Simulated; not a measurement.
## Charge state +1 of Sb_Ga in GaN (P6_3mc)

Wanted: the geometry of Sb_Ga at charge +1 in GaN (P6_3mc), and the states that it brings. We take a cell of 72 host atoms with 1 Ga taken out and 1 Sb put in.

Method: plane-wave PAW DFT, r2SCAN; relaxation and single points of a defect supercell at fixed charge in a uniform background.

## (1) Starting point

The cell holds 72 atoms: 35 Ga, 36 N and 1 Sb. Cell: a = 9.550 Å, b = 9.550 Å, c = 10.368 Å, α = 90.0°, β = 90.0°, γ = 120.0°. It derives from GaN (space group P6_3mc). Nearest the centre at fractional (0.444, 0.556, 0.500): Sb34 at 0.00 Å, N11 at 1.95 Å, N43 at 1.95 Å, N35 at 1.95 Å, N40 at 1.95 Å, Ga9 at 3.18 Å, Ga13 at 3.18 Å, Ga41 at 3.18 Å. The cell carries charge +1.

As a file:

```xyz
72
Lattice="9.5498 0.0000 0.0000 -4.7749 8.2704 0.0000 0.0000 0.0000 10.3677" Properties=species:S:1:pos:R:3 pbc="T T T"
Ga    1.5916    0.9189    2.5873
Ga    0.0000    1.8379    5.1792
N     1.5916    0.9189    4.5405
N     0.0000    1.8379    1.9486
Ga    1.5916    0.9189    7.7711
Ga    0.0000    1.8379   10.3630
N     1.5916    0.9189    9.7243
N     0.0000    1.8379    7.1324
Ga    0.0000    3.6757    2.5873
Ga   -1.5916    4.5947    5.1792
N     0.0000    3.6757    4.5405
N    -1.5916    4.5947    1.9486
Ga    0.0000    3.6757    7.7711
Ga   -1.5916    4.5947   10.3630
N     0.0000    3.6757    9.7243
N    -1.5916    4.5947    7.1324
Ga   -1.5916    6.4325    2.5873
Ga   -3.1833    7.3515    5.1792
N    -1.5916    6.4325    4.5405
N    -3.1833    7.3515    1.9486
Ga   -1.5916    6.4325    7.7711
Ga   -3.1833    7.3515   10.3630
N    -1.5916    6.4325    9.7243
N    -3.1833    7.3515    7.1324
Ga    4.7749    0.9189    2.5873
Ga    3.1833    1.8379    5.1792
N     4.7749    0.9189    4.5405
N     3.1833    1.8379    1.9486
Ga    4.7749    0.9189    7.7711
Ga    3.1833    1.8379   10.3630
N     4.7749    0.9189    9.7243
N     3.1833    1.8379    7.1324
Ga    3.1833    3.6757    2.5873
Sb    1.5916    4.5947    5.1792
N     3.1833    3.6757    4.5405
N     1.5916    4.5947    1.9486
Ga    3.1833    3.6757    7.7711
Ga    1.5916    4.5947   10.3630
N     3.1833    3.6757    9.7243
N     1.5916    4.5947    7.1324
Ga    1.5916    6.4325    2.5873
Ga    0.0000    7.3515    5.1792
N     1.5916    6.4325    4.5405
N     0.0000    7.3515    1.9486
Ga    1.5916    6.4325    7.7711
Ga    0.0000    7.3515   10.3630
N     1.5916    6.4325    9.7243
N     0.0000    7.3515    7.1324
Ga    7.9582    0.9189    2.5873
Ga    6.3665    1.8379    5.1792
N     7.9582    0.9189    4.5405
N     6.3665    1.8379    1.9486
Ga    7.9582    0.9189    7.7711
Ga    6.3665    1.8379   10.3630
N     7.9582    0.9189    9.7243
N     6.3665    1.8379    7.1324
Ga    6.3665    3.6757    2.5873
Ga    4.7749    4.5947    5.1792
N     6.3665    3.6757    4.5405
N     4.7749    4.5947    1.9486
Ga    6.3665    3.6757    7.7711
Ga    4.7749    4.5947   10.3630
N     6.3665    3.6757    9.7243
N     4.7749    4.5947    7.1324
Ga    4.7749    6.4325    2.5873
Ga    3.1833    7.3515    5.1792
N     4.7749    6.4325    4.5405
N     3.1833    7.3515    1.9486
Ga    4.7749    6.4325    7.7711
Ga    3.1833    7.3515   10.3630
N     4.7749    6.4325    9.7243
N     3.1833    7.3515    7.1324
```

The host's dielectric constants go in as inputs: (5.83, 5.83, 6.02) for the electrons alone, (10.10, 10.10, 11.19) with the ions, computed on the host (DFPT, PBEsol, on the r2SCAN cell), and a cell off the functional's own equilibrium shifts the ionic part.

The cell's shortest repeat is 9.5 Å.

The run is spin-polarised, with the moment locked to 1 μB.

## (2) Relaxation, r2SCAN

Random displacements of about 0.05 Å break the site symmetry at the start, so that the relaxation can reach a distorted minimum if there is one. Forces are taken at one point at (¼, ¼, ¼). The cell holds 1 electron fewer than the neutral one, with a uniform background that keeps it neutral on the whole. The electron count is odd, so at least one spin is unpaired; this run locks the moment at 1 μB.

The input, qp1_M1.relax/input.yaml:

```yaml
crystal:
  lattice:
    - [3.18327254, 0.0, 0.0]
    - [-1.59163627, 2.75679489, 0.0]
    - [0.0, 0.0, 5.18383161]
  atoms:
    - { symbol: Ga, position: [0.66666667, 0.33333333, 0.49910624] }
    - { symbol: Ga, position: [0.33333333, 0.66666667, 0.99910624] }
    - { symbol: "N", position: [0.66666667, 0.33333333, 0.87589376] }
    - { symbol: "N", position: [0.33333333, 0.66666667, 0.37589376] }
  supercell: [3, 3, 2]
  defects: [{ substitution: { at: 33, symbol: Sb } }]
total_charge: 1
basis:
  ecutwfc: 500
  xc_grid: 2
hamiltonian:
  xc: r2scan
  pseudopotentials: { kind: paw, paw: { folder: soft_1 } }
kpoints:
  mp_grid: { grid: [1, 1, 1], shift: [0.25, 0.25, 0.25] }
magnetization:
  spin_polarized: true
  initial_magnetization: 1
  spin_locking: { lock_magnetization: hard }
scf:
  occupations: { method: fixed }
  max_iter: 60
output:
  forces: true
  charged_corrections: { epsilon: [5.83, 5.83, 6.02], static_epsilon: [10.1, 10.1, 11.19] }
relax:
  f_tol: 0.02
  max_steps: 80
  random_displacement: { amplitude: 0.05, seed: 9492 }
checkpoint:
  write: "../qp1_M1.relax.run"
  compress: false
  write_wavefunctions: true
  write_every: 100000
```

Run with:

```console
> dft run input.yaml --threads 4 --pin off --max-ram 15073MiB --backend cpu --events-out ev --progress --plain --runs-dir out
```

Numbers of over 12 decimals in the logs are rounded to 6 here.

Output:

```text
[... repeated set-up lines and file paths are left out, and long positions are rounded to six places ...]
Warning: This run holds its total moment fixed (magnetization.spin_locking.lock_magnetization: hard) and mixes its density by anderson or broyden (scf.mixing.algorithm, typed or taken by auto). [...]
Engine: dft, aarch64-unknown-linux-gnu
Pseudopotentials: kind: paw
Pseudopotential: Ga, paw, valence charge 13, recommended cutoff 500 eV (meta_gga), soft_1/Ga.paw
Pseudopotential: N, paw, valence charge 5, recommended cutoff 500 eV (meta_gga), soft_1/N.paw
Pseudopotential: Sb, paw, valence charge 15, recommended cutoff 500 eV (meta_gga), soft_1/Sb.paw
Functional definition: r2SCAN
  parameter k0 = 0.174
  parameter k1 = 0.065
  parameter a1 = 4.9479
  exchange = r2scan_x(k0 = k0, k1 = k1, a1 = a1)
  correlation = r2scan_c
Crystal: 72 atoms, lattice volume = 818.845 Å³
Basis set: ecut = 500 eV, 20899 PW (Γ), exchange–correlation on 144×144×160 points (8 copies of the dense FFT grid, shifted against one another)
Bands: 397, of which v1, the nominal top of the filled ones, is band 325 counted from 1 (324 counted from 0)
Symmetry: 1 space group operations
k-points: 1
Non-local potential: Ga, projectors of the file, l = 0: 2, l = 1: 2, l = 2: 3, l = 3: 1
Non-local potential: N, projectors of the file, l = 0: 2, l = 1: 2, l = 2: 1
Non-local potential: Sb, projectors of the file, l = 0: 2, l = 1: 2, l = 2: 2, l = 3: 1
PAW form: soft (Blöchl's): semilocal exchange-correlation on the pseudo side does not see the compensation charge
PAW frozen core: Ga, regenerated for the run's functional (the file was generated under x = pbe(κ = 0.804, μ = 0.219515), c = pbe(β = 0.066725))
PAW frozen core: N, regenerated for the run's functional (the file was generated under x = pbe(κ = 0.804, μ = 0.219515), c = pbe(β = 0.066725))
PAW frozen core: Sb, regenerated for the run's functional (the file was generated under x = pbe(κ = 0.804, μ = 0.219515), c = pbe(β = 0.066725))
PAW one-centre angular grid: Ga, 590 points (default); XC on 160 Gauss nodes
PAW one-centre angular grid: N, 302 points (default); XC on 160 Gauss nodes
PAW one-centre angular grid: Sb, 590 points (default); XC on 160 Gauss nodes
Initial density: superposition of atomic densities (chi_scale 0.1, normalization cell, long waves kept (reshape's long-wave potential 0.09 eV rms))
Starting moments: Σ|m| = 1 μB on 72 of 72 sites
Initial wavefunctions: pseudopotential atomic-orbital guess
Functional: x = r2scan, c = r2scan; τ floored in thin density (d = 2e-4 eV/Å³)
SCF iter   1: F=—  HF=-153086.174070 eV  |F-HF|=—  |Δ(HF+E_count)|=         —  Δρ=6.13e-2 (↑5.95e-2 ↓6.13e-2)  dr2=1.00e2  dr2_τ=2.61e0  dr2_m=2.11e-2  M=1.000 μB ∫|m|=1.034 μB  β_m=1.20  ethr=3.10e-3  ⟨swp⟩=5.0  Hψ=2658  notcnv=0  defer=138
preconditioner: auto → Resta (q_TF=auto, 2.625 Å⁻¹)  ε∞=4.3  [insulator: Δε(μ)=0.704 eV  Ē_g=18.246 eV  n_scr=236 (ndim 8)  ℏωp=33.1 eV  f_vac=0.000  ε∞_Penn≈4.3]
spin=Collinear: Resta preconditioning applied to the charge; magnetization (m = ρ↑ − ρ↓) channel mixes plain (no charge-response kernel on spin).
SCF iter   2: F=—  HF=-153068.749050 eV  |F-HF|=—  |Δ(HF+E_count)|=    1.74e1  Δρ=3.83e-2 (↑3.83e-2 ↓3.78e-2)  dr2=3.54e1  dr2_τ=1.39e-1  dr2_m=8.72e-3  M=1.000 μB ∫|m|=1.100 μB  β_m=1.20  ethr=3.10e-3  ⟨swp⟩=2.0  Hψ=1513  notcnv=0  defer=132  κ⁻¹=1.0e0(r=1)
SCF iter   3: F=—  HF=-153065.164803 eV  |F-HF|=—  |Δ(HF+E_count)|=    3.58e0  Δρ=1.72e-2 (↑1.70e-2 ↓1.72e-2)  dr2=5.30e0  dr2_τ=3.18e-2  dr2_m=4.91e-3  M=1.000 μB ∫|m|=1.229 μB  β_m=1.20  ethr=3.10e-3  ⟨swp⟩=2.5  Hψ=1848  notcnv=0  defer=136  κ⁻¹=7.0e-2(r=2)
SCF iter   4: F=—  HF=-153064.933114 eV  |F-HF|=—  |Δ(HF+E_count)|=   2.32e-1  Δρ=9.64e-3 (↑9.64e-3 ↓9.44e-3)  dr2=1.71e0  dr2_τ=1.57e-2  dr2_m=7.41e-4  M=1.000 μB ∫|m|=1.191 μB  β_m=1.20  ethr=8.16e-4  ⟨swp⟩=2.5  Hψ=879  notcnv=0  defer=141  κ⁻¹=1.0e-2(r=3)
SCF iter   5: F=—  HF=-153064.817796 eV  |F-HF|=—  |Δ(HF+E_count)|=   1.15e-1  Δρ=2.49e-3 (↑2.49e-3 ↓2.18e-3)  dr2=1.10e-1  dr2_τ=7.89e-4  dr2_m=1.03e-3  M=1.000 μB ∫|m|=1.121 μB  β_m=1.20  ethr=2.63e-4  ⟨swp⟩=2.5  Hψ=1417  notcnv=0  defer=141  κ⁻¹=4.1e-4(r=4)
SCF iter   6: F=—  HF=-153064.861547 eV  |F-HF|=—  |Δ(HF+E_count)|=   4.38e-2  Δρ=1.87e-3 (↑1.59e-3 ↓1.87e-3)  dr2=4.24e-2  dr2_τ=2.62e-4  dr2_m=3.66e-4  M=1.000 μB ∫|m|=1.149 μB  β_m=1.20  ethr=1.69e-5  ⟨swp⟩=3.0  Hψ=1306  notcnv=0  defer=141  κ⁻¹=2.1e-4(r=5)
SCF iter   7: F=—  HF=-153064.885611 eV  |F-HF|=—  |Δ(HF+E_count)|=   2.41e-2  Δρ=9.56e-4 (↑9.56e-4 ↓8.09e-4)  dr2=1.34e-2  dr2_τ=6.80e-5  dr2_m=1.28e-4  M=1.000 μB ∫|m|=1.147 μB  β_m=1.20  ethr=6.54e-6  ⟨swp⟩=2.5  Hψ=1093  notcnv=0  defer=141  κ⁻¹=9.9e-5(r=6)
SCF iter   8: F=—  HF=-153064.889117 eV  |F-HF|=—  |Δ(HF+E_count)|=   3.51e-3  Δρ=2.20e-4 (↑1.79e-4 ↓2.20e-4)  dr2=8.51e-4  dr2_τ=1.15e-5  dr2_m=5.26e-5  M=1.000 μB ∫|m|=1.138 μB  β_m=1.20  ethr=2.07e-6  ⟨swp⟩=2.5  Hψ=1305  notcnv=0  defer=141  κ⁻¹=2.7e-5(r=7)
SCF iter   9: F=—  HF=-153064.889639 eV  |F-HF|=—  |Δ(HF+E_count)|=   5.22e-4  Δρ=1.11e-4 (↑1.06e-4 ↓1.11e-4)  dr2=1.74e-4  dr2_τ=1.98e-6  dr2_m=5.05e-6  M=1.000 μB ∫|m|=1.141 μB  β_m=1.20  ethr=1.31e-7  ⟨swp⟩=2.0  Hψ=1445  notcnv=0  defer=141  κ⁻¹=2.3e-6(r=8)
SCF iter  10: F=—  HF=-153064.889995 eV  |F-HF|=—  |Δ(HF+E_count)|=   3.56e-4  Δρ=7.33e-5 (↑7.33e-5 ↓6.83e-5)  dr2=6.90e-5  dr2_τ=7.08e-7  dr2_m=4.32e-7  M=1.000 μB ∫|m|=1.142 μB  β_m=1.20  ethr=2.68e-8  ⟨swp⟩=2.0  Hψ=1308  notcnv=0  defer=141  κ⁻¹=1.3e-6(r=8)
SCF iter  11: F=—  HF=-153064.890234 eV  |F-HF|=—  |Δ(HF+E_count)|=   2.39e-4  Δρ=3.09e-5 (↑2.85e-5 ↓3.09e-5)  dr2=1.37e-5  dr2_τ=1.19e-7  dr2_m=1.39e-7  M=1.000 μB ∫|m|=1.141 μB  β_m=1.20  ethr=1.06e-8  ⟨swp⟩=2.0  Hψ=1309  notcnv=0  defer=141  κ⁻¹=1.5e-6(r=8)
SCF iter  12: F=-153064.890257 eV  HF=-153064.890255 eV  |F-HF|=2.10e-6  |Δ(HF+E_count)|=   2.07e-5  Δρ=1.89e-5 (↑1.89e-5 ↓1.81e-5)  dr2=6.11e-6  dr2_τ=3.91e-8  dr2_m=2.22e-8  M=1.000 μB ∫|m|=1.141 μB  ethr=1.54e-9  ⟨swp⟩=3.0  Hψ=2067  notcnv=0
SCF 1 converged in 12 iterations: F = -153064.890257 eV  dr2 = 6.11e-6
  greatest PAW one-centre occupation: 0.996 electrons in one spin orbital (limit 2), on the Sb atom at site 33 (counted from 0), in its partial waves of l = 2
relax step   1: F+E_penalty+E_count = -153064.89025680 eV  Δ(F+E_penalty+E_count) = +0.000e0 eV  max|allowed force component| = 2.374e0 eV/Å  Δτ_max = 0.0000 Å  (12 SCF iters, dr2 threshold 1.00e-5 eV, accepted)
[... the SCF cycles and remarks between the steps are left out from here to the last step ...]
relax step   2: F+E_penalty+E_count = -153067.03301163 eV  Δ(F+E_penalty+E_count) = -2.143e0 eV  max|allowed force component| = 1.248e0 eV/Å  Δτ_max = 0.1158 Å  (8 SCF iters, dr2 threshold 1.00e-4 eV, accepted)
relax step   3: F+E_penalty+E_count = -153067.48502412 eV  Δ(F+E_penalty+E_count) = -4.520e-1 eV  max|allowed force component| = 4.267e-1 eV/Å  Δτ_max = 0.2000 Å  (8 SCF iters, dr2 threshold 9.74e-5 eV, accepted)
relax step   4: F+E_penalty+E_count = -153067.53711548 eV  Δ(F+E_penalty+E_count) = -5.209e-2 eV  max|allowed force component| = 2.221e-1 eV/Å  Δτ_max = 0.1292 Å  (9 SCF iters, dr2 threshold 2.13e-5 eV, accepted)
relax step   5: F+E_penalty+E_count = -153067.54114152 eV  Δ(F+E_penalty+E_count) = -4.026e-3 eV  max|allowed force component| = 1.011e-1 eV/Å  Δτ_max = 0.0478 Å  (8 SCF iters, dr2 threshold 5.76e-6 eV, accepted)
relax step   6: F+E_penalty+E_count = -153067.54269714 eV  Δ(F+E_penalty+E_count) = -1.556e-3 eV  max|allowed force component| = 4.638e-2 eV/Å  Δτ_max = 0.0210 Å  (8 SCF iters, dr2 threshold 2.11e-6 eV, accepted)
relax step   7: F+E_penalty+E_count = -153067.54318559 eV  Δ(F+E_penalty+E_count) = -4.884e-4 eV  max|allowed force component| = 9.176e-3 eV/Å  Δτ_max = 0.0052 Å  (7 SCF iters, dr2 threshold 4.45e-7 eV, accepted)
iter 1 solved again at ethr=1.26e-11 eV; its pass at ethr=3.10e-3 eV (dr2=8.15e-8 eV) is discarded
SCF iter   1: F=—  HF=-153067.543185 eV  |F-HF|=—  |Δ(HF+E_count)|=         —  Δρ=1.86e-6 (↑1.86e-6 ↓1.86e-6)  dr2=8.15e-8  dr2_τ=1.25e-9  dr2_m=1.71e-9  M=1.000 μB ∫|m|=1.211 μB  β_m=1.20  ethr=1.26e-11  ⟨swp⟩=1.0  Hψ=2016  notcnv=0  defer=133
SCF iter   2: F=-153067.543186 eV  HF=-153067.543186 eV  |F-HF|=9.66e-8  |Δ(HF+E_count)|=   8.69e-8  Δρ=1.32e-6 (↑1.29e-6 ↓1.32e-6)  dr2=3.87e-8  dr2_τ=3.28e-10  dr2_m=1.44e-10  M=1.000 μB ∫|m|=1.211 μB  ethr=1.26e-11  ⟨swp⟩=2.0  Hψ=2567  notcnv=0
SCF 8 converged in 2 iterations: F = -153067.543186 eV  dr2 = 3.87e-8
relax step   8: F+E_penalty+E_count = -153067.54318562 eV  Δ(F+E_penalty+E_count) = -3.024e-8 eV  max|allowed force component| = 9.183e-3 eV/Å  Δτ_max = 0.0000 Å  (2 SCF iters, accepted)
NSCF: frozen V_eff on 1 k-points
the band table was solved once a step of the walk had ended and its energy, with any forces and stress, was formed, with the checks that follow a solve (2989 applications of the Hamiltonian). They found nothing against the state; [...]
iter 1 solved again at ethr=5.96e-12 eV; its pass at ethr=3.10e-3 eV (dr2=3.87e-8 eV) is discarded
SCF iter   1: F=—  HF=-153067.543186 eV  |F-HF|=—  |Δ(HF+E_count)|=         —  Δρ=1.32e-6 (↑1.29e-6 ↓1.32e-6)  dr2=3.87e-8  dr2_τ=3.29e-10  dr2_m=1.45e-10  M=1.000 μB ∫|m|=1.211 μB  β_m=1.20  ethr=5.96e-12  ⟨swp⟩=2.0  Hψ=2825  notcnv=0
SCF iter   2: F=-153067.543186 eV  HF=-153067.543186 eV  |F-HF|=5.81e-8  |Δ(HF+E_count)|=   5.00e-8  Δρ=1.00e-6 (↑9.88e-7 ↓1.00e-6)  dr2=2.18e-8  dr2_τ=1.80e-10  dr2_m=2.39e-11  M=1.000 μB ∫|m|=1.211 μB  ethr=5.96e-12  ⟨swp⟩=3.0  Hψ=1983  notcnv=0
SCF 9 converged in 2 iterations: F = -153067.543186 eV  dr2 = 2.18e-8
NSCF: frozen V_eff on 1 k-points
the band table was solved once a step of the walk had ended and its energy, with any forces and stress, was formed, with the checks that follow a solve (2244 applications of the Hamiltonian). They found nothing against the state; [...]
SCF converged after 2 iterations
Stability not checked: this state was not tested for a lower state beside it, because the mixer in use, unlike msr1, does not test its closes by its own steps (another_mixer; see scf.mixing.algorithm and scf.lower_state_search)
Magnetization: 1.0000 μB (325.0000 up, 324.0000 down)
Absolute magnetization: 1.1892 μB (∫|ρ↑−ρ↓|, with the PAW one-centre terms)
Spin contamination: 0.0057 ħ² per cell (⟨S²⟩ above its minimum at these occupations)
Per-site moments (μB) at R_I (Å): [(4.0259733197440534e-5, 0.800069), (-0.000605926, 0.793821), (0.00192433, 0.799835), [... 69 left out ...]
Free energy (F): -153067.543186 eV
Harris-Foulkes:  -153067.543186 eV  (|F-HF|=5.81e-8)
Internal energy: -153067.543186 eV  (E = F + TS)
E sigma→0 (E₀):  -153067.543186 eV
Fermi energy:    11.781615 (↑ 11.781615, ↓ 9.353373) eV
--- Per-component energies (eV) ---
  E_band       = -564.648840
  E_kinetic    = 8705.384858
  E_local      = -50880.302843  (includes V_loc(G=0)·N_el)
  E_nonlocal   = -1428.873857
  E_hartree    = 32025.535806
  E_xc         = -4199.908298
  E_vxc        = -5072.561393  (∫ρ·V_xc dr)
  E_paw        = -79647.471935  (= ΣΔE_a)
  E_vpaw       = -16216.265642  (= ΣTr[D̂ρ^β])
  E_aug_tail   = 0.000882  (compensation charges beyond the density's cutoff)
  E_vtau       = 276.897841  (kinetic-family band-sum trace: ∫τ·v_τ [+ j·A + Jᵃ·Aᵃ] dr)
  E_ewald      = -57618.492236
  E_core_change = -23.415563  (= ΣΔE_core)
  E_smearing   = -0.000000  (= −TS)
  E_closure    = -0.000000  (closes the sum)
  E_deformation_potential = 18.278391  (in the stress; not in F)
  Σ components = -153067.543186   (vs F -153067.543186, Δ=0.00e0)
--- Forces (eV/Å), atoms counted from 1 ---
  atom   1  Ga     0.00086071     0.00053730     0.00028046
  atom   2  Ga    -0.00171699    -0.00041635    -0.00021022
  [... 6 atoms left out ...]
  atom   9  Ga    -0.00020468    -0.00172101     0.00193892
  [... 1 atom left out ...]
  atom  11  N     -0.00068908    -0.00081441     0.00016263
  [... 1 atom left out ...]
  atom  13  Ga     0.00014101     0.00102875     0.00214261
  [... 19 atoms left out ...]
  atom  33  Ga     0.00128577     0.00036692     0.00319375
  atom  34  Sb    -0.00036897    -0.00221186     0.00926785
  atom  35  N      0.00719417    -0.00838053    -0.00440124
  [... 4 atoms left out ...]
  atom  40  N     -0.00359181    -0.00049719     0.00063638
  atom  41  Ga     0.00225646     0.00224346    -0.00018578
  [... 1 atom left out ...]
  atom  43  N     -0.00262025     0.00913579    -0.00505437
  [... 1 atom left out ...]
  atom  45  Ga    -0.00039322    -0.00037159     0.00113317
  [... 27 atoms left out ...]
  max |Σ_I F_I| component: 5.96e-3 eV/Å
--- Charged-cell corrections in eV (Makov–Payne, q = +1.000 e, ε = [10.100, 10.100, 11.190]) ---
  F (periodic)     = -153067.543186  (uncorrected; the corrections below are reported, never added to it)
  E_corr1          = +0.209877  (monopole, q²α_M/2ε̄L, of the cell on which ε is isotropic)
  F Makov-Payne    = -153067.333309  (F + E_corr1; no measured alignment; for a localised charge, not one spread in a band: unchecked)
  no potential alignment in this run, which stands beside a crystal: run the host's input off dft write-host-input, and read the two finished runs by dft place-levels (neither reads a slab, a wire or a sheet, whose cell leaves a vacuum)
--- Band table (eV) ---
  k-point 0 ↑: bands = ["-19.9415", "-19.9394", "-19.9174", "-19.8788", [... 389 left out ...] "18.8000", "18.8543", "18.9780", "19.0604"]
  k-point 0 ↓: bands = ["-19.8582", "-19.8464", "-19.8458", "-19.7928", [... 389 left out ...] "18.8213", "18.8756", "18.9979", "19.0814"]
--- Relaxed structure (8 steps of the walk, 8 accepted, 0 SCFs on fresh bases) ---
  F+E_penalty+E_count = -153067.54318562 eV   max|allowed force component| = 9.183e-3 eV/Å
  atoms:
    - { symbol: Ga, position: [0.222625, 0.109728, 0.249210] }
    - { symbol: Ga, position: [0.108448, 0.217450, 0.500636] }
    [... 6 atoms left out ...]
    - { symbol: Ga, position: [0.220570, 0.442555, 0.242582] }
    [... 1 atom left out ...]
    - { symbol: N, position: [0.212927, 0.439534, 0.432873] }
    [... 1 atom left out ...]
    - { symbol: Ga, position: [0.215628, 0.440506, 0.756385] }
    [... 19 atoms left out ...]
    - { symbol: Ga, position: [0.558254, 0.441568, 0.240803] }
    - { symbol: Sb, position: [0.447994, 0.555158, 0.502503] }
    - { symbol: N, position: [0.563754, 0.435403, 0.429281] }
    [... 4 atoms left out ...]
    - { symbol: N, position: [0.443139, 0.555180, 0.709536] }
    - { symbol: Ga, position: [0.557737, 0.780202, 0.241861] }
    [... 1 atom left out ...]
    - { symbol: N, position: [0.561603, 0.790262, 0.431396] }
    [... 1 atom left out ...]
    - { symbol: Ga, position: [0.558720, 0.783412, 0.756198] }
    [... 27 atoms left out ...]
```

Wall time 9.6 min (4 threads of Arm Neoverse V1, shared host); peak memory 5 GiB; 38 min of CPU time.

Step by step:

```tsv
step	energy less that of the first step (eV)	largest force component (eV/Å)
1	0.0000	2.3745
2	-2.1428	1.2483
3	-2.5948	0.4267
4	-2.6469	0.2221
5	-2.6509	0.1011
6	-2.6524	0.0464
7	-2.6529	0.0092
8	-2.6529	0.0092
```

The atoms that moved most (Å, from the sites as typed, ahead of the random displacement, the mean shift of all atoms taken out):

```tsv
atom	dx	dy	dz	length
N40	-0.018	0.001	0.222	0.223
N35	0.115	-0.070	-0.092	0.163
N43	-0.009	0.108	-0.070	0.129
Ga33	0.033	-0.019	-0.093	0.100
N11	-0.072	-0.036	-0.054	0.097
Ga13	-0.051	-0.028	0.069	0.090
Ga41	0.002	0.024	-0.082	0.085
Ga45	-0.004	0.051	0.067	0.084
```

The largest force component ends at 0.0092 eV/Å, within the tolerance of 0.02 eV/Å. The energy fell by 2.65 eV, counted from the randomly displaced start.

Neighbours of Sb34 at the end:

```tsv
atom	distance (Å)
N11	2.074
N43	2.080
N35	2.091
N40	2.147
Ga58	3.199
Ga66	3.208
Ga37	3.215
Ga26	3.216
Ga2	3.234
Ga45	3.238
Ga42	3.243
Ga10	3.251
N36	3.254
Ga13	3.259
```

(Continued in part 2 of 2.)

[Logs are printed without paths, hosts, clocks, repeated set-up lines and the standing remarks that a program may print on its own settings, such as how far it seeks lower states.]

[Hosts, paths, dates, database ids (printed as entryN), source tags and the programs' standing remarks are cut or masked in the printed files.]

[A defect's name tells the site on which it was built; relaxed atoms can leave that site.]

[For some hosts the program warned that the k-mesh of the response run may be too coarse for force constants and the static dielectric constant; such warnings are not shown here.]
